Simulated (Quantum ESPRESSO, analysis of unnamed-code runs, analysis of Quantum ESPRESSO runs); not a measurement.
# Reproducing a measured local vibrational mode: Be on a Cd site in CdTe (Quantum ESPRESSO)

Aim: the local vibrational mode of the Be on a Cd site in CdTe, to be set beside the measurement. Set-up: PBE, GBRV 1.5 PBE, 32-site cell, PBE lattice, k: the zone centre alone. The model is a cell of 32 host atoms with 1 Cd taken out and 1 Be put in. The frequencies come from force constants among the defect atom and its neighbours, with the masses of the isotopes named.

What was measured. Threefold local mode of Be: 390 cm⁻¹ at 300 K, by near-resonant Raman scattering (“Vibrational and mechanical properties of the highly mismatched (Cd,Be)Te semiconductor alloy : Experiment and ab initio calculations”, 2023, arxiv:2303.01780). The runs below try to reproduce this.

Program: Quantum ESPRESSO 7.5. Level of theory: Quantum ESPRESSO plane-wave DFT, PBE, GBRV 1.5 PBE potentials; relaxation of all atoms of a defect supercell. Results are calculated unless marked as measured.

**1. Starting point**

The cell holds 32 atoms: 15 Cd, 1 Be and 16 Te. Its edges and angles: a = 11.483 Å, b = 11.483 Å, c = 11.483 Å, α = 109.5°, β = 109.5°, γ = 109.5°. It derives from CdTe (space group F-43m). Nearest the centre at fractional (0.250, 0.500, 0.250): Be7 at 0.00 Å, Te22 at 2.87 Å, Te28 at 2.87 Å, Te23 at 2.87 Å, Te19 at 2.87 Å, Cd12 at 4.69 Å, Cd1 at 4.69 Å, Cd11 at 4.69 Å.

The host's primitive cell comes from a first run (Quantum ESPRESSO plane-wave DFT, PBE, GBRV 1.5 PBE potentials; relaxation of cell and atoms of a defect-free cell): vectors of 4.688, 4.688 and 4.688 Å. That is 36.43 Å³ an atom, 7.1 % over the diffraction cell's volume. The supercell is built on it.

**2. Relaxation, charge 0**

Every later number rests on the structure around the defect, so the atoms are relaxed at the host's lattice first.

pw.in reads:

```
&CONTROL
  calculation = 'relax'
  prefix = 'pwscf'
  outdir = './tmp'
  pseudo_dir = './pseudo'
  tprnfor = .true.
  disk_io = 'low'
  nstep = 70
  forc_conv_thr = 0.00039
  etot_conv_thr = 0.0001
/
&SYSTEM
  ibrav = 0
  nat = 32
  ntyp = 3
  ecutwfc = 45
  ecutrho = 360
  nbnd = 144
  occupations = 'smearing'
  smearing = 'fd'
  degauss = 0.00073499
/
&ELECTRONS
  conv_thr = 3d-08
  electron_maxstep = 100
  mixing_beta = 0.5
/
&IONS
  ion_dynamics = 'bfgs'
/
ATOMIC_SPECIES
Cd   112.4140 cd_pbe_v1.uspp.F.UPF
Be     9.0122 be_pbe_v1.4.uspp.F.UPF
Te   127.6000 te_pbe_v1.uspp.F.UPF
CELL_PARAMETERS angstrom
  -6.6299189394    6.6299189394   -6.6299189394
   6.6299189394    6.6299189394    6.6299189394
   6.6299189394   -6.6299189394   -6.6299189394
ATOMIC_POSITIONS crystal
Cd     0.0000000000    0.0000000000    0.0000000000
Cd     0.0000000000    0.2500000000    0.7500000000
Cd     0.0000000000    0.5000000000    0.5000000000
Cd     0.0000000000    0.7500000000    0.2500000000
Cd     0.2500000000    0.0000000000    0.7500000000
Cd     0.2500000000    0.2500000000    0.5000000000
Be     0.2500000000    0.5000000000    0.2500000000
Cd     0.2500000000    0.7500000000    0.0000000000
Cd     0.5000000000    0.0000000000    0.5000000000
Cd     0.5000000000    0.2500000000    0.2500000000
Cd     0.5000000000    0.5000000000    0.0000000000
Cd     0.5000000000    0.7500000000    0.7500000000
Cd     0.7500000000    0.0000000000    0.2500000000
Cd     0.7500000000    0.2500000000    0.0000000000
Cd     0.7500000000    0.5000000000    0.7500000000
Cd     0.7500000000    0.7500000000    0.5000000000
Te     0.0000000000    0.0000000000    0.7500000000
Te     0.0000000000    0.2500000000    0.5000000000
Te     0.0000000000    0.5000000000    0.2500000000
Te     0.0000000000    0.7500000000    0.0000000000
Te     0.2500000000    0.0000000000    0.5000000000
Te     0.2500000000    0.2500000000    0.2500000000
Te     0.2500000000    0.5000000000    0.0000000000
Te     0.2500000000    0.7500000000    0.7500000000
Te     0.5000000000    0.0000000000    0.2500000000
Te     0.5000000000    0.2500000000    0.0000000000
Te     0.5000000000    0.5000000000    0.7500000000
Te     0.5000000000    0.7500000000    0.5000000000
Te     0.7500000000    0.0000000000    0.0000000000
Te     0.7500000000    0.2500000000    0.7500000000
Te     0.7500000000    0.5000000000    0.5000000000
Te     0.7500000000    0.7500000000    0.2500000000
K_POINTS gamma
```

The run is started by

```bash
OMP_NUM_THREADS=1 mpirun -n 4 pw.x -in pw.in > pw.out
```

What it wrote:

```text
This program is part of the open-source Quantum ESPRESSO suite
     for quantum simulation of materials; please cite
         "P. Giannozzi et al., J. Phys.:Condens. Matter 21 395502 (2009);
         "P. Giannozzi et al., J. Phys.:Condens. Matter 29 465901 (2017);
         "P. Giannozzi et al., J. Chem. Phys. 152 154105 (2020);
          URL
     in publications or presentations arising from this work. More details at

     gamma-point specific algorithms are used
     Message from routine setup:
     using ibrav=0 with symmetry is DISCOURAGED, use correct ibrav instead

     Subspace diagonalization in iterative solution of the eigenvalue problem:
     a serial algorithm will be used

     --------------------
     sticks:   dense  smooth     PW     G-vecs:    dense   smooth      PW
     Min        3177    1590    398               226720    80265   10034
     Max        3180    1592    400               226722    80272   10038
     Sum       12713    6363   1595               906883   321073   40143

     Using Slab Decomposition

     bravais-lattice index     =            0
     lattice parameter (alat)  =      21.7004  a.u.
     unit-cell volume          =    7866.4946 (a.u.)^3
     number of atoms/cell      =           32
     number of atomic types    =            3
     number of electrons       =       280.00
     number of Kohn-Sham states=          144
     kinetic-energy cutoff     =      45.0000  Ry
     charge density cutoff     =     360.0000  Ry
     scf convergence threshold =      3.0E-08
     mixing beta               =       0.5000
     number of iterations used =            8  plain     mixing
     energy convergence thresh.=      1.0E-04
     force convergence thresh. =      3.9E-04
     Exchange-correlation= SLA  PW   PBE  PBE
                           (   1   4   3   4   0   0   0)
     nstep                     =           70

     celldm(1)=  21.700399  celldm(2)=   0.000000  celldm(3)=   0.000000
     celldm(4)=   0.000000  celldm(5)=   0.000000  celldm(6)=   0.000000

     crystal axes: (cart. coord. in units of alat)
               a(1) = (  -0.577350   0.577350  -0.577350 )
               a(2) = (   0.577350   0.577350   0.577350 )
               a(3) = (   0.577350  -0.577350  -0.577350 )

     reciprocal axes: (cart. coord. in units 2 pi/alat)
               b(1) = (  0.000000  0.866025 -0.866025 )
               b(2) = (  0.866025  0.866025 -0.000000 )
               b(3) = (  0.866025  0.000000 -0.866025 )

     PseudoPot. # 1 for Cd read from file:
     cd_pbe_v1.uspp.F.UPF
     Pseudo is Ultrasoft + core correction, Zval = 12.0
     Generated by new atomic code, or converted to UPF format
     Using radial grid of  889 points,  6 beta functions with:
                l(1) =   0
                l(2) =   0
                l(3) =   1
                l(4) =   1
                l(5) =   2
                l(6) =   2
     Q(r) pseudized with  6 coefficients,  rinner =    1.000   1.000   1.000
                                                       1.000   1.000

     PseudoPot. # 2 for Be read from file:
     be_pbe_v1.4.uspp.F.UPF
     Pseudo is Ultrasoft, Zval =  4.0
     Generated by new atomic code, or converted to UPF format
     Using radial grid of  769 points,  6 beta functions with:
                l(1) =   0
                l(2) =   0
                l(3) =   0
                l(4) =   1
                l(5) =   1
                l(6) =   2
     Q(r) pseudized with 10 coefficients,  rinner =    1.000   1.000   1.000
                                                       1.000   1.000

     PseudoPot. # 3 for Te read from file:
     te_pbe_v1.uspp.F.UPF
     Pseudo is Ultrasoft + core correction, Zval =  6.0
     Generated by new atomic code, or converted to UPF format
     Using radial grid of  891 points,  5 beta functions with:
                l(1) =   0
                l(2) =   0
                l(3) =   1
                l(4) =   1
                l(5) =   2
     Q(r) pseudized with  6 coefficients,  rinner =    1.800   1.800   1.800
                                                       1.800   1.800

     atomic species   valence    mass     pseudopotential
     Cd               12.00   112.41400     Cd( 1.00)
     Be                4.00     9.01220     Be( 1.00)
     Te                6.00   127.60000     Te( 1.00)

     24 Sym. Ops. (no inversion) found (22 have fractional translation)

   Cartesian axes

     site n.     atom                  positions (alat units)
         1        Cd     tau(   1) = (   0.0000000   0.0000000   0.0000000  )
         2        Cd     tau(   2) = (   0.5773503  -0.2886751  -0.2886751  )
         3        Cd     tau(   3) = (   0.5773503   0.0000000   0.0000000  )
         4        Cd     tau(   4) = (   0.5773503   0.2886751   0.2886751  )
         5        Cd     tau(   5) = (   0.2886751  -0.2886751  -0.5773503  )
         6        Cd     tau(   6) = (   0.2886751   0.0000000  -0.2886751  )
         7        Be     tau(   7) = (   0.2886751   0.2886751   0.0000000  )
         8        Cd     tau(   8) = (   0.2886751   0.5773503   0.2886751  )
         9        Cd     tau(   9) = (   0.0000000   0.0000000  -0.5773503  )
        10        Cd     tau(  10) = (   0.0000000   0.2886751  -0.2886751  )
        11        Cd     tau(  11) = (   0.0000000   0.5773503   0.0000000  )
        12        Cd     tau(  12) = (   0.5773503   0.2886751  -0.2886751  )
        13        Cd     tau(  13) = (  -0.2886751   0.2886751  -0.5773503  )
        14        Cd     tau(  14) = (  -0.2886751   0.5773503  -0.2886751  )
        15        Cd     tau(  15) = (   0.2886751   0.2886751  -0.5773503  )
        16        Cd     tau(  16) = (   0.2886751   0.5773503  -0.2886751  )
        17        Te     tau(  17) = (   0.4330127  -0.4330127  -0.4330127  )
        18        Te     tau(  18) = (   0.4330127  -0.1443376  -0.1443376  )
        19        Te     tau(  19) = (   0.4330127   0.1443376   0.1443376  )
        20        Te     tau(  20) = (   0.4330127   0.4330127   0.4330127  )
        21        Te     tau(  21) = (   0.1443376  -0.1443376  -0.4330127  )
        22        Te     tau(  22) = (   0.1443376   0.1443376  -0.1443376  )
        23        Te     tau(  23) = (   0.1443376   0.4330127   0.1443376  )
        24        Te     tau(  24) = (   0.7216878   0.1443376  -0.1443376  )
        25        Te     tau(  25) = (  -0.1443376   0.1443376  -0.4330127  )
        26        Te     tau(  26) = (  -0.1443376   0.4330127  -0.1443376  )
        27        Te     tau(  27) = (   0.4330127   0.1443376  -0.4330127  )
[...]
atom   13 type  1   force =     0.00000000    0.00000000   -0.00000000
     atom   14 type  1   force =     0.00037168    0.00006597   -0.00006597
     atom   15 type  1   force =    -0.00000000   -0.00000000    0.00000000
     atom   16 type  1   force =     0.00037168   -0.00006597    0.00006597
[...]
Total force =     0.003907     Total SCF correction =     0.000028
     Energy error            =      1.3E-04 Ry
     Gradient error          =      8.3E-04 Ry/Bohr

     number of scf cycles    =  22
     number of bfgs steps    =  21

     energy             old  =   -2173.9992812167 Ry
     energy             new  =   -2173.9994078147 Ry

     CASE: energy            _new < energy            _old

     new trust radius        =       0.0052265343 bohr
     new conv_thr            =       0.0000000004 Ry

ATOMIC_POSITIONS (crystal)
Cd               0.0036917846        0.0118543712        0.0036917846
Cd               0.0036917846        0.2536917846        0.7618543712
Cd               0.0081625865        0.5000000000        0.4963082154
Cd               0.0081625865        0.7463082154        0.2500000000
Cd               0.2500000000        0.0000000000        0.7500000000
Cd               0.2500000000        0.2581625865        0.4963082154
Be               0.2500000000        0.5000000000        0.2500000000
Cd               0.2500000000        0.7463082154        0.0081625865
Cd               0.4918374135       -0.0118543712        0.4918374135
Cd               0.4963082154        0.2581625865        0.2500000000
Cd               0.4963082154        0.5000000000        0.0081625865
Cd               0.4918374135        0.7418374135        0.7381456288
Cd               0.7500000000        0.0000000000        0.2500000000
Cd               0.7618543712        0.2536917846        0.0036917846
Cd               0.7500000000        0.5000000000        0.7500000000
Cd               0.7381456288        0.7418374135        0.4918374135
[...]
NEW-OLD atomic charge density approx. for the potential

     negative rho (up, down):  3.301E-01 0.000E+00

     Self-consistent Calculation

     iteration #  1     ecut=    45.00 Ry     beta= 0.50
     Davidson diagonalization with overlap
     ethr =  1.00E-06,  avg # of iterations =  2.0

     Threshold (ethr) on eigenvalues was too large:
     Diagonalizing with lowered threshold

     Davidson diagonalization with overlap
     ethr =  1.03E-08,  avg # of iterations =  7.0

     negative rho (up, down):  3.301E-01 0.000E+00

     total energy              =   -2173.99944471 Ry
     estimated scf accuracy    <       0.00001464 Ry

     iteration #  2     ecut=    45.00 Ry     beta= 0.50
     Davidson diagonalization with overlap
     ethr =  5.23E-09,  avg # of iterations =  3.0

     negative rho (up, down):  3.301E-01 0.000E+00

     total energy              =   -2173.99945011 Ry
     estimated scf accuracy    <       0.00000786 Ry

     iteration #  3     ecut=    45.00 Ry     beta= 0.50
     Davidson diagonalization with overlap
     ethr =  2.81E-09,  avg # of iterations =  3.0

     negative rho (up, down):  3.301E-01 0.000E+00

     total energy              =   -2173.99945186 Ry
     estimated scf accuracy    <       0.00000033 Ry

     iteration #  4     ecut=    45.00 Ry     beta= 0.50
     Davidson diagonalization with overlap
     ethr =  1.17E-10,  avg # of iterations =  5.0

     negative rho (up, down):  3.301E-01 0.000E+00

     total energy              =   -2173.99945208 Ry
     estimated scf accuracy    <       0.00000015 Ry

     iteration #  5     ecut=    45.00 Ry     beta= 0.50
     Davidson diagonalization with overlap
     ethr =  5.29E-11,  avg # of iterations =  2.0

     negative rho (up, down):  3.301E-01 0.000E+00

     total energy              =   -2173.99945210 Ry
     estimated scf accuracy    <       0.00000003 Ry

     iteration #  6     ecut=    45.00 Ry     beta= 0.50
     Davidson diagonalization with overlap
     ethr =  1.07E-11,  avg # of iterations =  3.0

     negative rho (up, down):  3.301E-01 0.000E+00

     total energy              =   -2173.99945211 Ry
     estimated scf accuracy    <          4.3E-09 Ry

     iteration #  7     ecut=    45.00 Ry     beta= 0.50
     Davidson diagonalization with overlap
     ethr =  1.54E-12,  avg # of iterations =  4.0

     negative rho (up, down):  3.301E-01 0.000E+00

     total energy              =   -2173.99945211 Ry
     estimated scf accuracy    <          1.6E-09 Ry

     iteration #  8     ecut=    45.00 Ry     beta= 0.50
     Davidson diagonalization with overlap
     ethr =  5.68E-13,  avg # of iterations =  4.0

     negative rho (up, down):  3.301E-01 0.000E+00

     End of self-consistent calculation

          k = 0.0000 0.0000 0.0000 ( 20072 PWs)   bands (ev):

[...]
-3.4818  -3.4092  -3.4092  -3.4092  -3.4017  -3.4017  -3.4017  -3.3933
    -3.3933  -3.2619  -3.2619  -3.2619   0.1625   0.2943   0.2943   0.6632
     0.6632   0.6632   0.6958   0.7464   0.7464   0.7464   0.8171   0.8171
     0.9223   0.9223   0.9223   2.0573   2.0573   2.0573   2.3246   2.3246
     2.3535   2.3793   2.3793   2.3793   2.4061   2.4061   2.4061   2.5786
     2.5786   2.5786   2.6408   2.6408   2.6408   3.4001   3.4001   3.4001
     3.4179   3.4179   3.5339   3.5339   3.5339   3.6149   3.6412   3.6412
     3.6412   4.2047   4.2047   4.2047   4.7713   6.6580   6.6580   6.7000

     the Fermi energy is     4.4786 ev

!    total energy              =   -2173.99945211 Ry
     estimated scf accuracy    <          3.2E-10 Ry
     smearing contrib. (-TS)   =      -0.00000000 Ry
     internal energy E=F+TS    =   -2173.99945211 Ry

     The total energy is F=E-TS. E is the sum of the following terms:
     one-electron contribution =    -769.29935378 Ry
     hartree contribution      =     564.24653530 Ry
     xc contribution           =    -826.29609317 Ry
     ewald contribution        =   -1142.65054046 Ry

     convergence has been achieved in   8 iterations

     negative rho (up, down):  3.301E-01 0.000E+00

     Forces acting on atoms (cartesian axes, Ry/au):

[...]
atom   25 type  3   force =    -0.00028388    0.00012857   -0.00028388
     atom   26 type  3   force =    -0.00012857   -0.00028388    0.00028388
     atom   27 type  3   force =    -0.00028388    0.00028388   -0.00012857
     atom   28 type  3   force =     0.00000372    0.00000372   -0.00000372
     atom   29 type  3   force =     0.00028388   -0.00012857   -0.00028388
     atom   30 type  3   force =     0.00028388    0.00028388    0.00012857
     atom   31 type  3   force =     0.00028388   -0.00028388   -0.00012857
     atom   32 type  3   force =     0.00028388    0.00012857    0.00028388

     Total force =     0.001548     Total SCF correction =     0.000081
     Energy error            =      4.4E-05 Ry
     Gradient error          =      2.8E-04 Ry/Bohr

     bfgs converged in  23 scf cycles and  22 bfgs steps
     (criteria: energy <  1.0E-04 Ry, force <  3.9E-04 Ry/Bohr)

     End of BFGS Geometry Optimization

     Final energy             =   -2173.9994521068 Ry

     File ./tmp/pwscf.bfgs deleted, as requested
Begin final coordinates

ATOMIC_POSITIONS (crystal)
[...]
Te               0.4995715046        0.0049547028        0.2500000000
Te               0.5053831983        0.2504284954        0.0004284954
Te               0.4995715046        0.5000000000        0.7549547028
Te               0.4708448166        0.7208448166        0.4708448166
Te               0.7450452972       -0.0049547028       -0.0053831983
Te               0.7450452972        0.2446168017        0.7450452972
Te               0.7549547028        0.5000000000        0.4995715046
Te               0.7549547028        0.7495715046        0.2500000000
End final coordinates

=------------------------------------------------------------------------------=
   JOB DONE.
=------------------------------------------------------------------------------=
```

Wall time 28 min (4 MPI ranks of Arm Neoverse N1, shared host); peak memory 2.1 GiB.

The run converged, but on settings that a careful run would not use, so its numbers are not the defect's.

(Part 1 of 2 ends here.)

[Logs are printed without paths, hosts, clocks, repeated set-up lines and the standing remarks that a program may print on its own settings, such as how far it seeks lower states.]

[Hosts, paths, dates, database ids (printed as entryN), source tags and the programs' standing remarks are cut or masked in the printed files.]

[For some hosts the program warned that the k-mesh of the response run may be too coarse for force constants and the static dielectric constant; such warnings are not shown here.]
